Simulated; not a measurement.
# Functionals, potentials and the resistivity of Gd (P6_3/mmc), part 2 of 4

Each step names its level of theory.

So far. Step 2 (Relaxing tightly for phonons): The largest force is now zero by symmetry and the largest stress component 5.7e-4 GPa. Step 3 (Relaxing tightly for phonons (PBEsol, norm-conserving …): The largest force is now zero by symmetry and the largest stress component 4.0e-4 GPa, small enough for phonons.

**4. Resistivity: PBEsol at its own relaxed cell**

Level of this step: DFT PBEsol, scalar-relativistic, plane waves, norm-conserving pseudopotentials, 4f of the trivalent lanthanide in the core.

The functional sets the lattice constant, the bands and the force constants.

Contents of input.yaml:

```yaml
crystal:
  lattice:
    - [3.5557468931, 0.0, 0.0]
    - [-1.7778734466, 3.0793671389, 0.0]
    - [0.0, 0.0, 5.6323826232]
  atoms:
    - { symbol: Gd, position: [0.3333333333, 0.6666666667, 0.25] }
    - { symbol: Gd, position: [0.6666666667, 0.3333333333, 0.75] }
kpoints:
  mp_grid: { grid: [9, 9, 4] }
hamiltonian:
  xc: pbesol
  pseudopotentials:
    kind: nc
    paw: { Gd: "pseudopotentials/pbe/nc/lanthanide_3plus/Gd.nc.paw" }
scf:
  occupations: { method: methfessel_paxton, width: 0.2 }
output:
  eigenvalues: true
phonons:
  method: dfpt
  qmesh: [3, 3, 2]
  temperatures: { t_max: 1000, t_step: 50 }
  qpath:
    path:
      - [[0.0, 0.0, 0.0], [0.5, 0.0, 0.0], [0.33333333, 0.33333333, 0.0], [0.0, 0.0, 0.0], [0.0, 0.0, 0.5], [0.5, 0.0, 0.5], [0.33333333, 0.33333333, 0.5], [0.0, 0.0, 0.5]]
      - [[0.5, 0.0, 0.5], [0.5, 0.0, 0.0]]
      - [[0.33333333, 0.33333333, 0.5], [0.33333333, 0.33333333, 0.0]]
    npoints: 10
  electrical_resistivity:
    mesh: [12, 12, 8]
    temperatures: [20.0, 50.0, 80.0, 100.0, 150.0, 200.0, 273.0, 300.0, 400.0, 500.0, 600.0, 800.0]
  superconductivity: { mesh: [12, 12, 8], eliashberg_equations: false }
```

On the command line:

```console
dft run input.yaml --threads 4 --pin off --max-ram 10240MiB --backend cpu --events-out ev --progress --plain --runs-dir out
```

Numbers of over 12 decimals in the logs are rounded to 6 here.

The log of the run:

```text
Warning: <dir> the record states the generating functional pbe (its physics header spells it `PBE`), which answers neither for hamiltonian.xc's functional nor for the pbesol family's — results may be inconsistent (PPs are generated against a specific XC)
[...]
Crystal: 2 atoms, lattice volume = 61.671 Å³
Basis set: ecut = 707.496042 eV, 2671 PW (Γ), exchange–correlation on 64×64×100 points (8 copies of the dense FFT grid, shifted against one another)
Bands: 15, of which v1, the nominal top of the filled ones, is band 11 counted from 1 (10 counted from 0)
Symmetry: 24 space group operations
k-points: 36 of 324
[...]
SCF iter   1: F=—  HF=-2259.290616 eV  |F-HF|=—  |Δ(HF+E_count)|=         —  Δρ=1.29e-2  dr2=1.41e-1  ethr=3.10e-3  ⟨swp⟩=6.3  Hψ=3247  notcnv=0
[...]
SCF iter   8: F=-2259.228758 eV  HF=-2259.228758 eV  |F-HF|=4.55e-13  |Δ(HF+E_count)|=  1.06e-10  S|Δr|=    0.00e0  Δρ=7.90e-8  dr2=3.30e-12  ethr=1.00e-12  ⟨swp⟩=7.6  Hψ=4252  notcnv=0
SCF 1 converged in 8 iterations: F = -2259.228758 eV  dr2 = 3.30e-12
NSCF: frozen V_eff on 36 k-points
[...]
DFPT response loops at q = (0, 0, 0) (fractional): preconditioner auto → Kerker (q_TF=auto, 2.298 Å⁻¹) (partly filled bands, converged f_vac=0.000); β = 1.00, the filter's whole step (`scf.mixing.beta` (0.50) is not read by the response loops under this deck's `scf.mixing.preconditioner`; to damp them name `kerker` or `kerker_dos`, under which they read `scf.mixing.beta`, and type it under 1.00, their step now; both keys bind the ground state too); Broyden in place of MSR1
[...]
SCF iter   1: F=—  HF=-2259.290616 eV  |F-HF|=—  |Δ(HF+E_count)|=         —  Δρ=1.29e-2  dr2=1.41e-1  ethr=3.10e-3  ⟨swp⟩=6.3  Hψ=3247  notcnv=0
[...]
SCF iter   8: F=-2259.228758 eV  HF=-2259.228758 eV  |F-HF|=0.00e0  |Δ(HF+E_count)|=  1.06e-10  S|Δr|=    0.00e0  Δρ=7.90e-8  dr2=3.30e-12  ethr=1.00e-12  ⟨swp⟩=1.6  Hψ=1972  notcnv=0
SCF 2 converged in 8 iterations: F = -2259.228758 eV  dr2 = 3.30e-12
[...]
SCF converged after 8 iterations
Stability not checked: this state was not tested for a lower state beside it, because cold or Methfessel-Paxton smearing, or corrected tetrahedra, fill the levels in a way that the test cannot read (fill_not_monotonic; see scf.lower_state_search)
Free energy (F): -2259.228758 eV
[...]
Internal energy: -2259.218440 eV  (E = F + TS)
E sigma→0 (E₀):  -2259.226179 eV
Entropy (-TS):   -0.010318 eV (-5.159 meV/atom)
Fermi energy:    11.002380 eV
[...]
--- Band table (eV; the first three rows and the last of 36) ---
  k-point 0: bands = [... 7 lower, -10.2053, 6.1686, 8.7596, 12.6866, 12.6866, 12.7567, 12.9603, 13.4133]
  k-point 1: bands = [... 7 lower, -10.2791, 6.6466, 8.6255, 12.1286, 12.5220, 12.5220, 12.5583, 13.0649]
  k-point 2: bands = [... 7 lower, -10.3298, 7.7828, 7.7828, 11.9086, 11.9086, 12.6021, 12.6021, 12.6021]
  k-point 35: bands = [... 7 lower, -10.3799, 10.3433, 10.3433, 10.6200, 10.6200, 11.7554, 11.7554, 13.8811]
--- Phonons (Γ-DFPT): 2 representative perturbations + reference (Σ response iterations 7) ---
  ASR residual: 1.090e-4 → 0.000e0 eV/Å²; symmetrization residual: 1.451e-10 eV/Å²
  ASR residual per site (eV/Å²): 1.09e-4 1.09e-4
  Γ frequencies (cm⁻¹): 0.00 0.00 0.00 52.83 52.83 89.52
--- Phonons (arbitrary-q DFPT): 6 irreducible q on the 3×3×2 mesh ---
  q = [0.0000, 0.0000, 0.0000] (star 1, of the zone-centre solve; hermiticity 6.26e-11, symmetrization 3.13e-11): 0.00 0.00 0.00 52.83 52.83 89.52
  q = [0.0000, 0.0000, -0.5000] (star 1, 2 solved perturbations in 111 linear systems a pass and spin channel, the states on 75 of 324 k-point pairs; hermiticity 1.52e-8, symmetrization 7.62e-9): 41.92 41.92 41.92 41.92 82.79 82.79
  q = [0.0000, 0.3333, 0.0000] (star 6, 3 solved perturbations on 135 of 324 k-point pairs; hermiticity 3.30e-8, symmetrization 4.27e-10): 39.33 45.80 73.60 77.57 87.38 91.17
[...]
sum rule: each row above includes the acoustic sum rule's correction from the zone centre's row sums; it moved no ω² by more than (0.43 cm⁻¹)²
  mesh force constants: q→R imaginary residual 1.44e-16; ASR residual 1.090e-4 → 0.000e0 eV/Å²; symmetrization residual 1.776e-15 eV/Å²
  interpolated dispersion: 93 rows × 6 modes
  density of states and harmonic sums: on the 21×21×12 q-mesh, interpolated from the force constants of a 3×3×2 supercell (no non-analytic term)
  largest difference from the sums on the solved wave vectors: F 4.37e-2 eV, S 5.80e-5 and C_V 1.43e-5 eV/K
  zero-point energy: 0.026000 eV/cell   skipped modes (ω ≤ 0): 3   left out of the sums: 9.45e-5 of the cell's modes: C_V's classical limit lies that fraction below 3 k_B per atom; for a crystal, a wire or a layer, F and S can be off by more, and a phonons.interpolated_qmesh denser along its periods is the remedy for the sampling
--- Electrical resistivity: potentials and phonons of a 3×3×2 supercell ---
  scattering by harmonic phonons alone, with no dipole-dipole term; scattering by other electrons, impurities, surfaces and spin disorder is left out, and so is spin–orbit coupling
  the resistivity is that of a variational response, whose dependence on the energy is improved iteratively
  at the Fermi level of each mesh (of a tensor a third of its trace):
           mesh   spin    states/(eV spin)  plasma energy (eV)         λ      λ_tr    ħω_log (meV)
        12×12×8                     1.7851              4.8566    1.1060    1.1584           7.403
          6×6×4                     1.7489              4.7223    1.1042    1.2130           7.537
  resistivity on the deck's mesh, µΩ·cm:
     T (K)       trace/3  mesh converged            xx            yy            zz    lowest order   relaxation time
     20.00     8.5811e-1              no     9.9800e-1     9.9800e-1     5.7834e-1        1.1603e0         8.6952e-1
     50.00      7.5374e0              no      8.7216e0      8.7216e0      5.1690e0        7.9444e0          7.5514e0
     80.00      1.4619e1              no      1.6907e1      1.6907e1      1.0044e1        1.4980e1          1.4641e1
    100.00      1.9087e1              no      2.2068e1      2.2068e1      1.3126e1        1.9485e1          1.9115e1
    150.00      2.9774e1              no      3.4390e1      3.4390e1      2.0544e1        3.0368e1          2.9820e1
    200.00      4.0130e1              no      4.6303e1      4.6303e1      2.7785e1        4.0994e1          4.0193e1
    273.00      5.5055e1              no      6.3444e1      6.3444e1      3.8277e1        5.6403e1          5.5143e1
    300.00      6.0563e1              no      6.9765e1      6.9765e1      4.2161e1        6.2114e1          6.0662e1
    400.00      8.1056e1              no      9.3261e1      9.3261e1      5.6645e1        8.3466e1          8.1192e1
    500.00      1.0180e2              no      1.1701e2      1.1701e2      7.1374e1        1.0524e2          1.0198e2
    600.00      1.2285e2              no      1.4106e2      1.4106e2      8.6419e1        1.2749e2          1.2306e2
    800.00      1.6573e2              no      1.8981e2      1.8981e2      1.1756e2        1.7340e2          1.6595e2
  mean free path at 20 K (of a tensor a third of its trace): 135 nm by what each carries, 109 by the Fermi surface alone
  Hall coefficient in a weak field at 20 K (a third of the trace): -1.505e-10 m³/C (as a tensor it moves by 46.3 % between the two finest meshes); by each state's relaxation time: -1.619e-10 m³/C; by a constant relaxation time: (none: it, or that of a finer mesh, parts from a neighbouring mesh's by over half of the finer one's)
[...]
the resistivity times a path that all electrons share, by the Fermi surface of the deck's mesh alone (a third of the trace): 9.439e-16 Ω·m²
  not converged in the mesh (λ_tr; the resistivity at 20 K by 37.42 %; the resistivity at 50 K by 37.92 %; the resistivity at 80 K by 38.84 %; the resistivity at 100 K by 39.21 %; the resistivity at 150 K by 40.06 %; the resistivity at 200 K by 40.81 %; the resistivity at 273 K by 41.61 %; the resistivity at 300 K by 41.80 %; the resistivity at 400 K by 42.01 %; the resistivity at 500 K by 41.54 %; the resistivity at [...]
  vibrations of 18 cells: unjudged by the run; compare a larger repeat
  the changes of the potential over all sites missed a rigid shift's by 0.00 % (the site terms' by 0.00 %)
  at the force constants' own smearing the fine mesh and the k-points of their solves give squared frequencies that differ by 28.1 % of the larger at the most, at (0.3333, 0.3333, 0)
--- Superconductivity: potentials and phonons of a 3×3×2 supercell ---
  pairing by harmonic phonons, in the closed forms alone; spin fluctuations are left out, and so is spin–orbit coupling
           mesh         λ    ħω_log (meV)  μ* declared at (meV)
        12×12×8    1.1060           7.403                8.244
          6×6×4    1.1042           7.537                8.379
  λ by the species' shares of the modes' patterns: Gd 1.1060
  transition temperature on the deck's mesh (K), isotropic and anisotropic, restricted to the Fermi surface (FSR) and over the full bandwidth (FBW), and the last with the density of states resolved in a narrower window:
        μ*   McMillan   Allen–Dynes      iso. FSR      iso. FBW    aniso. FSR    aniso. FBW  narrow window
      0.08      7.506         8.087             -             -             -             -              -
      0.10      6.921         7.410             -             -             -             -              -
      0.12      6.343         6.754             -             -             -             -              -
      0.13      6.058         6.434             -             -             -             -              -
      0.14      5.775         6.119             -             -             -             -              -
      0.16      5.217         5.505             -             -             -             -              -
      0.20      4.147         4.345             -             -             -             -              -
  not judged without the Eliashberg equations: between neighbouring meshes, the two finest first, λ moves by 0.17 %
  vibrations of 18 cells: unjudged by the run; compare a larger repeat
[...]
```

Elapsed: 4.1 min, on 4 threads of Intel Xeon Platinum 8259CL at 2.50GHz (Skylake/Cascade Lake), shared host; peak memory 2.3 GiB; 16 min of CPU time.

Reading the cycles: dr2 is the Hartree energy of the density residual (eV), the measure of convergence; HF is the Harris–Foulkes estimate of the energy, which meets the free energy F at convergence.

This step gave:

- zero point energy: 0.02600 eV/cell
- share of imaginary modes in the plain interpolation between solved wavevectors: 0
- highest frequency, solved or plainly interpolated: 107.5 cm⁻¹
- Debye temperature (second moment): 136 K
- resistivity at 300 K: 60.56 μΩ cm, mean of the axes
- coupling constant λ: 1.106
- density of states at the Fermi level: 1.785 states/eV a spin and cell
- log mean phonon energy ħω_log: 7.403 meV
- transport coupling constant λ_tr: 1.15, 1.15, 1.176 (xx, yy, zz)
- Drude plasma energy: 4.367, 4.367, 5.711 eV (xx, yy, zz)
- resistivity times mean free path: 11.14, 11.14, 6.033 × 10⁻¹⁶ Ω m² (xx, yy, zz)
- second-moment phonon energy ħω₂: 8.244 meV
- coupling λ by branch: 0.308, 0.249, 0.167, 0.164, 0.114, 0.104 (branches by rank of frequency)

Solved on the 3×3×2 mesh alone; all other wavevectors are interpolated. Phonon branches along the path, in cm⁻¹:

```csv
point,branch 1,branch 2,branch 3,branch 4,branch 5,branch 6
Γ,0,0,0,53,53,90
halfway,35,43,63,71,78,92
M,42,43,82,83,89,95
halfway,45,48,71,79,84,98
K,57,57,58,58,85,100
halfway,46,50,55,73,86,90
Γ,0,0,0,53,53,90
halfway,24,24,51,51,51,91
A,42,42,42,42,83,83
halfway,61,61,64,64,91,91
L,62,62,68,68,106,106
halfway,42,42,83,83,103,103
H,28,28,94,94,96,96
halfway,54,54,74,74,93,93
A,42,42,42,42,83,83
jump to L,62,62,68,68,106,106
halfway,47,52,77,79,94,105
M,42,43,82,83,89,95
jump to H,28,28,94,94,96,96
halfway,35,35,85,85,88,98
K,57,57,58,58,85,100
```

The phonon branches as a text plot (rows in cm⁻¹):

```
    105 |                                ****            **
    101 |          ****                 *    **  *       * *   **
     96 |       ***    **              *       ** *       * ***
     92 |*******         ***** ***    *       * *  *         **
     87 |     * **   *   *    *   *          *   *  *      ** ***
     83 |    *  ***** ***          ***               ****  **
     78 |     **        ***       *         *     *       *
     74 |    **   **   *                   *       *     *     *
     69 |   **     *      *              **         *    *
     65 |  **       * ***  *     *    ****                      *
     60 |  *        * *  *  *         *   *          *   *
     56 |** *        **      *       *     *       **
     52 |          ** ****    ***   **            *  **  **     *
     47 |    ***  **   ****      *  *       *         **  **
     43 |  *   ****       **      **                   **  **  *
     38 |   ***                   *          *   *
     34 |                  **    *                            *
     29 | ***                                 ***            *
     25 |  *                *   *
     20 | *                    *
     16 |*                   *
     11 |*                   * *
      7 |
      2 |                     *
         Γ      M    K        Γ   A       L    H       A|L M|H  K
```

The Eliashberg function α²F by phonon energy; read off at these points:

```csv
phonon energy (meV),α²F,α²F tr
0.750,8.2e-5,0
1.000,2.0e-4,1.0e-4
1.250,4.4e-4,2.0e-4
1.500,9.5e-4,4.3e-4
1.750,0.00226,0.00113
2.000,0.00441,0.00231
2.250,0.00714,0.00406
2.500,0.0104,0.00629
2.750,0.0143,0.00913
3.000,0.0186,0.0126
3.250,0.0242,0.0173
3.500,0.0308,0.0232
3.750,0.0383,0.0299
4.000,0.0561,0.0473
4.250,0.0975,0.0891
4.500,0.202,0.194
4.750,0.245,0.241
5.000,0.312,0.317
5.250,0.417,0.445
5.500,0.579,0.650
5.689,0.731,0.833
5.750,0.730,0.829
5.894,0.737,0.830
6.000,0.708,0.788
6.250,0.577,0.631
6.500,0.686,0.693
6.750,0.718,0.735
7.000,0.739,0.773
7.250,0.586,0.646
7.500,0.453,0.492
7.750,0.345,0.341
8.000,0.236,0.208
8.250,0.301,0.266
8.500,0.437,0.416
8.750,0.709,0.759
9.000,0.565,0.602
9.250,0.469,0.497
9.500,0.427,0.453
9.750,0.454,0.496
10.000,0.426,0.463
10.250,0.395,0.426
10.500,0.359,0.386
10.750,0.388,0.416
11.000,0.409,0.441
11.250,0.364,0.386
11.500,0.409,0.426
11.634,0.669,0.709
11.750,0.645,0.698
12.000,0.599,0.636
12.250,0.845,0.888
12.454,1.03,1.12
12.500,1.03,1.13
12.557,1.02,1.13
12.750,0.292,0.282
13.000,0.0351,0.0267
```

Resistivity, by row:

```csv
T (K),ρ_xx (μΩ cm),ρ_yy,ρ_zz,"ρ by Ziman's lowest order, mean","ρ by relaxation times, mean",within 2 % of the coarser mesh
20,0.998,0.998,0.5783,1.16,0.8695,no
50,8.722,8.722,5.169,7.944,7.551,no
80,16.91,16.91,10.04,14.98,14.64,no
100,22.07,22.07,13.13,19.49,19.12,no
150,34.39,34.39,20.54,30.37,29.82,no
200,46.3,46.3,27.79,40.99,40.19,no
273,63.44,63.44,38.28,56.4,55.14,no
300,69.76,69.76,42.16,62.11,60.66,no
400,93.26,93.26,56.65,83.47,81.19,no
500,117,117,71.37,105.2,102,no
600,141.1,141.1,86.42,127.5,123.1,no
800,189.8,189.8,117.6,173.4,165.9,no
```

Some points of the scattering mesh along the symmetry lines, up to three branches each (those of largest λ), at most 39 rows; the frequencies are those of the scattering step, which can differ from the solved and plainly interpolated ones; single rows converge slowly. Mode couplings:

```csv
q1,q2,q3,branch,ħω (meV),λ_q,half width (meV)
0.3333,0,0,1,5.06,0.458,0.0658
0.3333,0,0,2,5.65,0.249,0.0446
0.3333,0,0,4,10.02,0.287,0.161
0.3333,0.3333,0,1,7.75,0.45,0.152
0.3333,0.3333,0,2,7.75,0.45,0.152
0.3333,0.3333,0,3,8.49,0.395,0.16
0,0,0.125,4,6.5,0.226,0.0534
0,0,0.125,5,6.5,0.226,0.0534
0,0,0.125,6,11.97,0.143,0.114
0.0833,0,0.5,1,5.45,0.0895,0.0149
0.0833,0,0.5,3,5.65,0.111,0.0199
0.0833,0,0.5,4,5.65,0.111,0.0199
0.4167,0,0.5,1,7.64,0.252,0.0824
0.4167,0,0.5,2,7.64,0.252,0.0824
0.4167,0,0.5,3,8.19,0.167,0.0626
0.25,0.25,0.5,1,5.36,0.552,0.0889
0.25,0.25,0.5,2,5.36,0.552,0.0889
0.25,0.25,0.5,3,10.87,0.0899,0.0596
0.5,0,0.375,1,7.24,0.309,0.0906
0.5,0,0.375,3,8.44,0.213,0.0851
0.5,0,0.375,4,9.29,0.185,0.0893
0.3333,0.3333,0.5,1,3.8,1.57,0.128
0.3333,0.3333,0.5,2,3.8,1.57,0.128
0.3333,0.3333,0.5,3,11.88,0.102,0.0807
0.3333,0.3333,0,1,7.75,0.45,0.152
0.3333,0.3333,0,2,7.75,0.45,0.152
0.3333,0.3333,0,3,8.49,0.395,0.16
```

Largest shares of lambda; single rows converge slowly. Strongest modes:

```csv
q1,q2,q3,star,branch,ħω (meV),λ_q,half width (meV)
0.25,0.3333,0.375,24,1,4.502,0.9497,0.1079
0.25,0.3333,0.375,24,2,5.598,0.6493,0.1141
0.25,0.3333,0.25,24,1,5.458,0.5688,0.09502
0.1667,0.3333,0.375,24,1,5.29,0.5236,0.08216
0.25,0.3333,-0.5,12,2,4.538,0.9514,0.1099
0.25,0.3333,-0.5,12,1,4.538,0.9514,0.1099
0.1667,0.3333,0.25,24,1,5.452,0.4494,0.07491
0.1667,0.3333,0.375,24,2,6.511,0.3947,0.09383
```

300 K. Table of cumulative share of the conductivity by mean free path:

```csv
mean free path (nm),along x,along z
0.562,0.00269,0.00249
0.631,0.00511,0.00279
0.708,0.006,0.00322
0.794,0.0111,0.00459
0.891,0.0344,0.0177
1,0.0680,0.0501
1.12,0.117,0.113
1.26,0.205,0.271
1.41,0.307,0.475
1.58,0.389,0.599
1.78,0.526,0.699
2.00,0.669,0.794
2.24,0.840,0.863
2.51,0.959,0.911
2.82,0.999,0.962
```

Resistivity by mesh:

```csv
mesh,T (K),mean rho (μΩ cm)
12x12x8,20,0.8581
12x12x8,300,60.56
12x12x8,800,165.7
6x6x4,20,1.074
6x6x4,300,77.97
6x6x4,800,207.5
```

Phonopy on the run's constants, 19x19x11 mesh, Gaussian sigma 2.0 cm⁻¹. Modes, Gd against wavenumber; read off at these points:

```csv
wavenumber (cm⁻¹),"modes, Gd (1/cm⁻¹/cell)"
-10.0,0
-5.0,1.1e-5
0.0,1.5e-4
5.0,4.0e-5
10.0,7.8e-4
15.0,0.00147
20.0,0.00328
25.0,0.00608
30.0,0.0217
35.0,0.0379
40.0,0.0742
42.4,0.0845
45.0,0.0793
50.0,0.0752
55.0,0.0810
57.2,0.0840
60.0,0.0820
65.0,0.0732
70.0,0.0891
75.0,0.0839
80.0,0.0854
85.0,0.0914
90.0,0.0998
91.6,0.105
95.0,0.0953
100.0,0.0881
105.0,0.0296
110.0,0.00175
115.0,0
```

Harmonic. Thermo, by row:

```csv
T (K),F_vib (meV/atom),S (J/mol-atom/K),C_V (J/mol-atom/K)
0,13,0,0
50,10.63,12.84,17.84
100,-0.03,27.21,22.8
150,-16.74,36.72,23.95
200,-37.65,43.68,24.38
250,-61.75,49.14,24.58
300,-88.42,53.63,24.69
350,-117.2,57.44,24.75
400,-147.9,60.75,24.8
450,-180.1,63.67,24.83
500,-213.8,66.29,24.85
550,-248.8,68.66,24.86
600,-284.9,70.82,24.88
650,-322.2,72.82,24.89
700,-360.4,74.66,24.89
750,-399.5,76.38,24.9
800,-439.5,77.98,24.91
850,-480.3,79.5,24.91
900,-521.9,80.92,24.91
950,-564.2,82.27,24.92
1000,-607.1,83.54,24.92
```

The run reports squared frequencies that differ by up to 28 % between the solve mesh and the fine mesh. By its own test the run is not converged in the mesh. λ = 1.11 and 60.6 μΩ cm at 300 K. The run's own test puts 42 % between its two finest meshes on the component of the resistivity at 300 K that moves most, so it is not converged.

(Part 2 of 4 ends here.)

[Logs are printed without paths, hosts, clocks, repeated set-up lines and the standing remarks that a program may print on its own settings, such as how far it seeks lower states.]

[Hosts, paths, dates, database ids (printed as entryN), source tags and the programs' standing remarks are cut or masked in the printed files.]
